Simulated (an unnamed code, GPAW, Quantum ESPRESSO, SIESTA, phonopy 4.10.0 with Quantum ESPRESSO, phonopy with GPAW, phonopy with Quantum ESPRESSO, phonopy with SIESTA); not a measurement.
**Sr3SnO (Pm-3m): frozen phonons in the unit cell**

Is this structure of Sr3SnO (Pm-3m) stable at the zone centre, and do the programs agree?

Program: Quantum ESPRESSO 7.5. Level of theory: DFT LDA, plane waves, GBRV ultrasoft pseudopotentials (first level). Results are calculated unless marked as measured.

## (1) The structure

The structure is cubic, space group Pm-3m (No. 221). Conventional cell: a = 5.120 Å, b = 5.120 Å, c = 5.120 Å, α = 90.00°, β = 90.00°, γ = 90.00°. Nearest to Sr lie 2 O at 2.56 Å. Nearest to Sn lie 12 Sr at 3.62 Å. Nearest to O lie 6 Sr at 2.56 Å. Farther neighbours and most contacts between anions are not listed.

## (2) A first look

A cheap run with smearing and empty bands tells whether the crystal has a gap, which sets the smearing width and the k meshes later on.

This step: DFT LDA, scalar-relativistic, plane waves, PAW; PAW set soft_1 (unnamed code).

input.yaml reads:

```yaml
crystal:
  lattice:
    - [5.12, 0.0, 0.0]
    - [0.0, 5.12, 0.0]
    - [0.0, 0.0, 5.12]
  atoms:
    - { symbol: Sr, position: [0.0, 0.5, 0.5] }
    - { symbol: Sr, position: [0.5, 0.0, 0.5] }
    - { symbol: Sr, position: [0.5, 0.5, 0.0] }
    - { symbol: Sn, position: [0.0, 0.0, 0.0] }
    - { symbol: O, position: [0.5, 0.5, 0.5] }
kpoints:
  mp_grid: { grid: [4, 4, 4] }
hamiltonian:
  xc: lda
  pseudopotentials: { kind: paw, paw: { folder: soft_1 }, xc_functional: pbe }
scf:
  occupations: { method: gaussian, width: 0.1 }
output:
  forces: true
  stress: true
  eigenvalues: true
```

Started as:

```sh
dft run input.yaml --threads 8 --pin off --max-ram 17408MiB --backend cpu --events-out ev --progress --plain --runs-dir out
```

Numbers of over 12 decimals in the logs are rounded to 6 here.

The program printed:

```text
Engine: dft, aarch64-unknown-linux-gnu
Pseudopotentials: kind: paw
Pseudopotential: Sr, paw, valence charge 10, recommended cutoff 420 eV (normal), soft_1/Sr.paw
Pseudopotential: Sn, paw, valence charge 14, recommended cutoff 420 eV (normal), soft_1/Sn.paw
Pseudopotential: O, paw, valence charge 6, recommended cutoff 420 eV (normal), soft_1/O.paw
Functional definition: SPW92
  exchange = slater_x
  correlation = pw_c
Crystal: 5 atoms, lattice volume = 134.218 Å³
Basis set: ecut = 420 eV, 2601 PW (Γ)
Bands: 30, of which v1, the nominal top of the filled ones, is band 25 counted from 1 (24 counted from 0)
Symmetry: 48 space group operations
Space group: Pm-3m (ITA 221), of the structure as read, at distance tolerance 5.1e-5 Å
k-points: 10 of 64
Non-local potential: Sr, projectors of the file, l = 0: 3, l = 1: 2, l = 2: 2
Non-local potential: Sn, projectors of the file, l = 0: 2, l = 1: 2, l = 2: 2, l = 3: 1
[...]
--- Forces (eV/Å), atoms counted from 1 ---
  atom   1  Sr     0.00000000     0.00000000     0.00000000
  atom   2  Sr    -0.00000000    -0.00000000     0.00000000
  atom   3  Sr    -0.00000000    -0.00000000     0.00000000
  atom   4  Sn    -0.00000000    -0.00000000    -0.00000000
  atom   5  O      0.00000000    -0.00000000     0.00000000
  max |Σ_I F_I| component: 2.16e-29 eV/Å
--- Stress (GPa, compression-positive) ---
       -2.757922      -0.000000       0.000000
        0.000000      -2.757922       0.000000
        0.000000       0.000000      -2.757922
  P = ⅓ Tr σ = -2.7579 GPa (-27.579 kbar)
--- Band table (eV; the first three rows and the last of 10) ---
  k-point 0: bands = [... 21 lower, 5.5901, 8.9873, 8.9873, 9.2907, 9.2907, 9.2907, 9.6740, 9.6740, ... 1 higher]
  k-point 1: bands = [... 21 lower, 5.5233, 7.2310, 8.6332, 8.6332, 9.4951, 9.8740, 10.0475, 10.8049, ... 1 higher]
  k-point 2: bands = [... 21 lower, 5.4618, 6.2618, 8.3405, 8.3405, 10.1571, 10.3050, 11.3499, 11.5346, ... 1 higher]
  k-point 9: bands = [... 21 lower, 4.1366, 8.1600, 8.1600, 8.1600, 9.9783, 9.9783, 9.9783, 11.9212, ... 1 higher]
[key lines of the parts left out:]
SCF converged after 8 iterations
Free energy (F): -16773.444124 eV
Fermi energy:    9.260064 eV
```

The job ended after 1.2 s (8 threads of Arm Neoverse V1, shared host; peak memory 0.45 GiB).

Numbers from this step:

| Property | Result |
| --- | --- |
| pressure | -2.758 GPa |
| volume per atom | 26.84 Å³ |
| gap on the k-mesh | 0 eV |

No gap opens on this mesh, so smearing is kept; the start stands at -2.8 GPa.

## (3) Relaxing the cell, Quantum ESPRESSO LDA

A level has its own equilibrium cell, which is sought here; levels that aren't relaxed below take the first one's cell. Plane waves with GBRV ultrasoft potentials: the basis doesn't move with the atoms and converges with the cutoff.

This step: DFT LDA, plane waves, GBRV ultrasoft pseudopotentials (Quantum ESPRESSO 7.5).

relax.py reads:

```python
import os
import numpy as np
from ase.io import read, write
from ase.calculators.espresso import Espresso, EspressoProfile
from ase.constraints import FixSymmetry
from ase.optimize import BFGS
from ase.filters import FrechetCellFilter

def calculator(label):
    return Espresso(profile=EspressoProfile(command='mpirun -n 8 pw.x -nk 8', pseudo_dir=os.path.abspath('pseudo')), directory=label,
                    pseudopotentials={'Sr': 'Sr.upf', 'Sn': 'Sn.upf', 'O': 'O.upf'}, kpts=(8, 8, 8),
                    input_data=dict(ecutwfc=61.0, ecutrho=366.0, occupations='smearing', smearing='fd', degauss=0.00735, conv_thr=1e-10,
                                    mixing_beta=0.7, electron_maxstep=200, tprnfor=True, tstress=True))

atoms = read('POSCAR')
atoms.set_constraint(FixSymmetry(atoms, symprec=1e-3))
atoms.calc = calculator('relax')
opt = BFGS(FrechetCellFilter(atoms), trajectory='relax.traj')
if not opt.run(fmax=0.002, steps=80):
    raise RuntimeError('relaxation not converged')
print('cell', atoms.cell.cellpar().round(4), 'volume per atom', round(atoms.get_volume() / len(atoms), 4))
```

POSCAR reads:

```
Sr Sn O 
 1.0000000000000000
     5.1200000000000001    0.0000000000000000    0.0000000000000000
     0.0000000000000000    5.1200000000000001    0.0000000000000000
     0.0000000000000000    0.0000000000000000    5.1200000000000001
 Sr  Sn  O  
   3   1   1
Direct
  0.0000000000000000  0.5000000000000000  0.5000000000000000
  0.5000000000000000  0.0000000000000000  0.5000000000000000
  0.5000000000000000  0.5000000000000000  0.0000000000000000
  0.0000000000000000  0.0000000000000000  0.0000000000000000
  0.5000000000000000  0.5000000000000000  0.5000000000000000
```

Started as:

```sh
python relax.py
```

The program printed:

```text
[clock times left out]
Step          Energy          fmax
BFGS:    0    -5473.195788        0.457909
BFGS:    1    -5473.204385        0.427932
BFGS:    2    -5473.259555        0.029480
BFGS:    3    -5473.259991        0.001957
cell [ 5.0247  5.0247  5.0247 90.     90.     90.    ] volume per atom 25.3729
```

The steps of the relaxation:

```csv
step,energy less that of the first step (eV),volume (Å³)
1,0.0000,134.22
2,-0.0086,133.69
3,-0.0638,126.41
4,-0.0642,126.86
```

```csv
"conventional cell, symmetrised",before,after,change
a (Å),5.120,5.025,-1.9 %
b (Å),5.120,5.025,-1.9 %
c (Å),5.120,5.025,-1.9 %
volume (Å³/atom),26.84,25.37,-5.5 %
```

Final coordinates:

```cif
data_structure
_symmetry_space_group_name_H-M 'P 1'
_symmetry_Int_Tables_number 1
_cell_length_a 5.0247
_cell_length_b 5.0247
_cell_length_c 5.0247
_cell_angle_alpha 90.000
_cell_angle_beta 90.000
_cell_angle_gamma 90.000
_cell_volume 126.86
loop_
_atom_site_label
_atom_site_type_symbol
_atom_site_fract_x
_atom_site_fract_y
_atom_site_fract_z
_atom_site_occupancy
Sr1 Sr 0.00000 0.50000 0.50000 1
Sr2 Sr 0.50000 0.00000 0.50000 1
Sr3 Sr 0.50000 0.50000 0.00000 1
Sn4 Sn 0.00000 0.00000 0.00000 1
O5 O 0.50000 0.50000 0.50000 1
```

Worked out from the results:

| Quantity | Value |
| --- | --- |
| volume per atom | 25.37 Å³ |

The cutoff is raised for this step, since the stress converges more slowly than the forces and a low one would shrink the cell.

## (4) Forces on displaced atoms, Quantum ESPRESSO LDA (own cell)

At the zone centre all cells move alike, so single atoms of the unit cell are moved, by 0.02 Å along the few directions that symmetry leaves unlike.

forces.py reads:

```python
import os
import numpy as np
from ase.io import read, write
from ase.calculators.espresso import Espresso, EspressoProfile
from glob import glob

def calculator(label):
    return Espresso(profile=EspressoProfile(command='mpirun -n 8 pw.x -nk 8', pseudo_dir=os.path.abspath('pseudo')), directory=label,
                    pseudopotentials={'Sr': 'Sr.upf', 'Sn': 'Sn.upf', 'O': 'O.upf'}, kpts=(8, 8, 8),
                    input_data=dict(ecutwfc=45.0, ecutrho=270.0, occupations='smearing', smearing='fd', degauss=0.00735, conv_thr=1e-10,
                                    mixing_beta=0.7, electron_maxstep=200, tprnfor=True, tstress=False))

forces = []
for name in sorted(glob('POSCAR-*')):
    atoms = read(name, format='vasp')
    atoms.calc = calculator(name.replace('POSCAR', 'disp'))
    forces.append(atoms.get_forces())
    print(name, 'energy', round(atoms.get_potential_energy(), 6), 'eV  largest force', round(float(abs(forces[-1]).max()), 5), 'eV/A', flush=True)
np.save('forces.npy', np.array(forces))
```

POSCAR reads:

```
Sr Sn O 
 1.0000000000000000
     5.0247381000000004    0.0000000000000000    0.0000000000000000
     0.0000000000000000    5.0247381000000004    0.0000000000000000
     0.0000000000000000    0.0000000000000000    5.0247381000000004
 Sr  Sn  O  
   3   1   1
Direct
  0.0000000000000000  0.5000000000000000  0.5000000000000000
  0.5000000000000000  0.0000000000000000  0.5000000000000000
  0.5000000000000000  0.5000000000000000  0.0000000000000000
  0.0000000000000000  0.0000000000000000  0.0000000000000000
  0.5000000000000000  0.5000000000000000  0.5000000000000000
```

displace.py reads:

```python
import phonopy
from phonopy.interface.calculator import read_crystal_structure, write_supercells_with_displacements

cell, info = read_crystal_structure('POSCAR', interface_mode='vasp')
ph = phonopy.Phonopy(cell, supercell_matrix=[1, 1, 1], primitive_matrix='P')
ph.generate_displacements(distance=0.02)
write_supercells_with_displacements('vasp', ph.supercell, ph.supercells_with_displacements)
ph.save('phonopy_disp.yaml')
print(len(ph.supercells_with_displacements), 'displaced supercells of', len(ph.supercell), 'atoms')
```

Started as:

```sh
python displace.py
python forces.py
```

The program printed:

```text
POSCAR-001 energy -5473.131493 eV  largest force 0.09511 eV/A
POSCAR-002 energy -5473.131942 eV  largest force 0.05262 eV/A
POSCAR-003 energy -5473.131665 eV  largest force 0.07788 eV/A
```

The largest force components lie between 0.053 and 0.095 eV/Å. The forces are taken at 45 Ry, well under the cutoff of the relaxation, so they carry a larger basis error.

## (5) From forces to phonons, Quantum ESPRESSO LDA (own cell)

Forces over shifts give the constants, symmetry fills in the rest, and the drift of the forces is removed so that the acoustic modes vanish at Γ.

phonons.py reads:

```python
import numpy as np
import phonopy

ph = phonopy.load('phonopy_disp.yaml', produce_fc=False, is_nac=False)
f = np.load('forces.npy')
ph.forces = f - f.mean(axis=1, keepdims=True)
ph.produce_force_constants()
ph.symmetrize_force_constants()
ph.run_qpoints([[0, 0, 0]])
print('THz', np.round(ph.qpoints.frequencies[0], 3))
ph.set_irreps([0, 0, 0], degeneracy_tolerance=0.05)
ph.show_irreps()
```

Started as:

```sh
python phonons.py
```

The program printed:

```text
THz [-0.     0.     0.     2.567  2.567  2.567  2.737  2.737  2.737  4.976
  4.976  4.976  7.906  7.906  7.906]

-------------------------------
  Irreducible representations
-------------------------------
q-point: [0. 0. 0.]
Point group: m-3m
Point group at q-point: m-3m

Original rotation matrices:

     1         2         3         4         5         6
 --------  --------  --------  --------  --------  --------
  1  0  0  -1  0  0   0 -1  0   0  1  0  -1  0  0   1  0  0
  0  1  0   0 -1  0   1  0  0  -1  0  0   0 -1  0   0  1  0
  0  0  1   0  0 -1   0  0  1   0  0 -1   0  0  1   0  0 -1

     7         8         9        10        11        12
 --------  --------  --------  --------  --------  --------
  0  1  0   0 -1  0   1  0  0  -1  0  0   0 -1  0   0  1  0
 -1  0  0   1  0  0   0 -1  0   0  1  0  -1  0  0   1  0  0
  0  0  1   0  0 -1   0  0 -1   0  0  1   0  0 -1   0  0  1

    13        14        15        16        17        18
 --------  --------  --------  --------  --------  --------
 -1  0  0   1  0  0   0  1  0   0 -1  0   0  0  1   0  0 -1
  0  1  0   0 -1  0   1  0  0  -1  0  0   1  0  0  -1  0  0
  0  0 -1   0  0  1   0  0 -1   0  0  1   0  1  0   0 -1  0

    19        20        21        22        23        24
 --------  --------  --------  --------  --------  --------
  0  0  1   0  0 -1   0  0  1   0  0 -1   0  0  1   0  0 -1
  0 -1  0   0  1  0  -1  0  0   1  0  0   0  1  0   0 -1  0
  1  0  0  -1  0  0   0 -1  0   0  1  0  -1  0  0   1  0  0

    25        26        27        28        29        30
 --------  --------  --------  --------  --------  --------
  0  0 -1   0  0  1   0  0 -1   0  0  1   0  0 -1   0  0  1
  1  0  0  -1  0  0   0 -1  0   0  1  0  -1  0  0   1  0  0
  0 -1  0   0  1  0  -1  0  0   1  0  0   0  1  0   0 -1  0

    31        32        33        34        35        36
 --------  --------  --------  --------  --------  --------
  0  0 -1   0  0  1   0  1  0   0 -1  0   1  0  0  -1  0  0
[...]
37        38        39        40        41        42
 --------  --------  --------  --------  --------  --------
[...]
43        44        45        46        47        48
 --------  --------  --------  --------  --------  --------
[...]
Transformation matrix:

 1.000  0.000  0.000
 0.000  1.000  0.000
 0.000  0.000  1.000

Rotation matrices after transformation matrix:

     E         i        C4        S4       C4^2       sgh
 --------  --------  --------  --------  --------  --------
[...]
C4        S4       C4^2       sgh       C2        sgd
 --------  --------  --------  --------  --------  --------
[...]
C4^2       sgh       C2        sgd       C3        S6
 --------  --------  --------  --------  --------  --------
[...]
C2        sgd       C3        S6        C4        S4
 --------  --------  --------  --------  --------  --------
[...]
C3        S6        C2        sgd       C3        S6
 --------  --------  --------  --------  --------  --------
[...]
C4        S4        C3        S6        C4        S4
 --------  --------  --------  --------  --------  --------
[...]
0  1  0   0 -1  0   0  0  1   0  0 -1   0  0  1   0  0 -1
  1  0  0  -1  0  0   1  0  0  -1  0  0   0 -1  0   0  1  0

    C3        S6        C2        sgd       C3        S6
 --------  --------  --------  --------  --------  --------
  0 -1  0   0  1  0  -1  0  0   1  0  0   0 -1  0   0  1  0
  0  0  1   0  0 -1   0  0  1   0  0 -1   0  0 -1   0  0  1
 -1  0  0   1  0  0   0  1  0   0 -1  0   1  0  0  -1  0  0

    C2        sgd       C3        S6        C4        S4
 --------  --------  --------  --------  --------  --------
 -1  0  0   1  0  0   0  1  0   0 -1  0   1  0  0  -1  0  0
  0  0 -1   0  0  1   0  0 -1   0  0  1   0  0 -1   0  0  1
  0 -1  0   0  1  0  -1  0  0   1  0  0   0  1  0   0 -1  0

Character table:

  1 (  -0.000): T1u
    ( 3,   0.0) ( 3, 180.0) ( 1,   0.0) ( 1, 180.0) ( 1, 180.0) ( 1,   0.0)
    ( 1,   0.0) ( 1, 180.0) ( 1, 180.0) ( 1,   0.0) ( 1, 180.0) ( 1,   0.0)
    ( 1, 180.0) ( 1,   0.0) ( 1, 180.0) ( 1,   0.0) ( 0,   0.0) ( 0,   0.0)
    ( 1, 180.0) ( 1,   0.0) ( 0,   0.0) ( 0,   0.0) ( 1,   0.0) ( 1, 180.0)
    ( 0,   0.0) ( 0,   0.0) ( 1, 180.0) ( 1,   0.0) ( 0,   0.0) ( 0,   0.0)
    ( 1,   0.0) ( 1, 180.0) ( 0,   0.0) ( 0,   0.0) ( 1,   0.0) ( 1, 180.0)
    ( 0,   0.0) ( 0,   0.0) ( 1, 180.0) ( 1,   0.0) ( 0,   0.0) ( 0,   0.0)
    ( 1, 180.0) ( 1,   0.0) ( 0,   0.0) ( 0,   0.0) ( 1,   0.0) ( 1, 180.0)

  4 (   2.567): T2u
    ( 3,   0.0) ( 3, 180.0) ( 1, 180.0) ( 1,   0.0) ( 1, 180.0) ( 1,   0.0)
    ( 1, 180.0) ( 1,   0.0) ( 1, 180.0) ( 1,   0.0) ( 1,   0.0) ( 1, 180.0)
    ( 1, 180.0) ( 1,   0.0) ( 1,   0.0) ( 1, 180.0) ( 0,   0.0) ( 0,   0.0)
    ( 1,   0.0) ( 1, 180.0) ( 0,   0.0) ( 0,   0.0) ( 1, 180.0) ( 1,   0.0)
    ( 0,   0.0) ( 0,   0.0) ( 1,   0.0) ( 1, 180.0) ( 0,   0.0) ( 0,   0.0)
    ( 1, 180.0) ( 1,   0.0) ( 0,   0.0) ( 0,   0.0) ( 1, 180.0) ( 1,   0.0)
    ( 0,   0.0) ( 0,   0.0) ( 1,   0.0) ( 1, 180.0) ( 0,   0.0) ( 0,   0.0)
    ( 1,   0.0) ( 1, 180.0) ( 0,   0.0) ( 0,   0.0) ( 1, 180.0) ( 1,   0.0)

  7 (   2.737): T1u
[...]
10 (   4.976): T1u
[...]
13 (   7.906): T1u
    ( 3,   0.0) ( 3, 180.0) ( 1,   0.0) ( 1, 180.0) ( 1, 180.0) ( 1,   0.0)
    ( 1,   0.0) ( 1, 180.0) ( 1, 180.0) ( 1,   0.0) ( 1, 180.0) ( 1,   0.0)
    ( 1, 180.0) ( 1,   0.0) ( 1, 180.0) ( 1,   0.0) ( 0,   0.0) ( 0,   0.0)
    ( 1, 180.0) ( 1,   0.0) ( 0,   0.0) ( 0,   0.0) ( 1,   0.0) ( 1, 180.0)
    ( 0,   0.0) ( 0,   0.0) ( 1, 180.0) ( 1,   0.0) ( 0,   0.0) ( 0,   0.0)
    ( 1,   0.0) ( 1, 180.0) ( 0,   0.0) ( 0,   0.0) ( 1,   0.0) ( 1, 180.0)
    ( 0,   0.0) ( 0,   0.0) ( 1, 180.0) ( 1,   0.0) ( 0,   0.0) ( 0,   0.0)
    ( 1, 180.0) ( 1,   0.0) ( 0,   0.0) ( 0,   0.0) ( 1,   0.0) ( 1, 180.0)
```

Numbers from this step:

| Item | Value |
| --- | --- |
| highest optical zone-centre mode (no LO-TO term) | 263.7 cm⁻¹ |
| lowest optical zone-centre mode | 85.63 cm⁻¹ |

No LO-TO term; unit eigenvectors of the mass-weighted matrix. Modes at Γ, with each element's share of the kinetic energy:

```csv
mode,frequency (cm⁻¹),symmetry,Sr %,Sn %,O %
1,0.0,T1u,66,30,4
2,0.0,T1u,66,30,4
3,0.0,T1u,66,30,4
4,85.6,T2u,100,0,0
5,85.6,T2u,100,0,0
6,85.6,T2u,100,0,0
7,91.3,T1u,30,70,0
8,91.3,T1u,30,70,0
9,91.3,T1u,30,70,0
10,166.0,T1u,99,0,1
11,166.0,T1u,99,0,1
12,166.0,T1u,99,0,1
13,263.7,T1u,5,0,95
14,263.7,T1u,5,0,95
15,263.7,T1u,5,0,95
```

Displacements in mode 6 (85.6 cm⁻¹), the largest set to 1:
```
Sr1  0.00 -0.96  0.50
Sr2 -1.00  0.00 -0.50
Sr3  1.00  0.96  0.00
Sn4  0.00  0.00  0.00
O5   0.00  0.00  0.00
```

Displacements in mode 14 (263.7 cm⁻¹), the largest set to 1:
```
Sr1  0.00  0.01 -0.04
Sr2  0.00  0.02 -0.04
Sr3  0.00  0.01 -0.08
Sn4  0.00  0.01 -0.02
O5   0.00 -0.28  1.00
```

The lowest optical mode at Γ lies at 86 cm⁻¹.

## (6) The level's own cell, GPAW LDA

A level has its own equilibrium cell, which is sought here; levels that aren't relaxed below take the first one's cell. Plane waves don't move with the atoms and converge with the cutoff; the PAW setups add fixed atomic parts.

This step: DFT LDA, scalar-relativistic, plane waves, GPAW PAW setups (GPAW 26.7.0).

relax.py reads:

```python
import os
import numpy as np
from ase.io import read, write
from gpaw import GPAW, PW, FermiDirac
from ase.constraints import FixSymmetry
from ase.optimize import BFGS
from ase.filters import FrechetCellFilter

def calculator(label):
    return GPAW(mode=PW(850), xc='LDA', kpts={'size': (8, 8, 8), 'gamma': True}, occupations=FermiDirac(0.1),
                convergence={'forces': 1e-4, 'density': 1e-7}, maxiter=200, txt=label + '.txt')

atoms = read('POSCAR')
atoms.set_constraint(FixSymmetry(atoms, symprec=1e-3))
atoms.calc = calculator('relax')
opt = BFGS(FrechetCellFilter(atoms), trajectory='relax.traj')
if not opt.run(fmax=0.002, steps=80):
    raise RuntimeError('relaxation not converged')
print('cell', atoms.cell.cellpar().round(4), 'volume per atom', round(atoms.get_volume() / len(atoms), 4))
```

POSCAR is that of step 4.

Started as:

```sh
mpirun -n 8 gpaw python relax.py
```

The program printed:

```text
[clock times left out]
Step          Energy          fmax
BFGS:    0      -24.728795        0.054906
BFGS:    1      -24.728923        0.050788
BFGS:    2      -24.729699        0.000344
cell [ 5.0353  5.0353  5.0353 90.     90.     90.    ] volume per atom 25.5326
cell [ 5.0353  5.0353  5.0353 90.     90.     90.    ] volume per atom 25.5326
cell [ 5.0353  5.0353  5.0353 90.     90.     90.    ] volume per atom 25.5326
cell [ 5.0353  5.0353  5.0353 90.     90.     90.    ] volume per atom 25.5326
cell [ 5.0353  5.0353  5.0353 90.     90.     90.    ] volume per atom 25.5326
cell [ 5.0353  5.0353  5.0353 90.     90.     90.    ] volume per atom 25.5326
cell [ 5.0353  5.0353  5.0353 90.     90.     90.    ] volume per atom 25.5326
cell [ 5.0353  5.0353  5.0353 90.     90.     90.    ] volume per atom 25.5326
```

Step by step:

```csv
step,energy less that of the first step (eV),volume (Å³)
1,0.0000,126.86
2,-0.0001,126.92
3,-0.0009,127.66
```

```csv
"conventional cell, symmetrised",before,after,change
a (Å),5.025,5.035,+0.2 %
b (Å),5.025,5.035,+0.2 %
c (Å),5.025,5.035,+0.2 %
volume (Å³/atom),25.37,25.53,+0.6 %
```

The relaxed structure:

```
Sr Sn O
1.0
     5.03526    0.00000    0.00000
     0.00000    5.03526    0.00000
     0.00000    0.00000    5.03526
Sr Sn O
3 1 1
Cartesian
  0.0000 2.5176 2.5176
  2.5176 0.0000 2.5176
  2.5176 2.5176 0.0000
  0.0000 0.0000 0.0000
  2.5176 2.5176 2.5176
```

Numbers from this step:

| Item | Value |
| --- | --- |
| volume per atom | 25.53 Å³ |

Its volume is 0.6 % above that of the first level. The cutoff is raised for this step, since the stress converges more slowly than the forces and a low one would shrink the cell.

[end of part 1 of 3]

[Host names and launcher messages were left out of these logs when they were recorded.]

[Logs are printed without paths, hosts, clocks, repeated set-up lines and the standing remarks that a program may print on its own settings, such as how far it seeks lower states.]

[Hosts, paths, dates, database ids (printed as entryN), source tags and the programs' standing remarks are cut or masked in the printed files.]
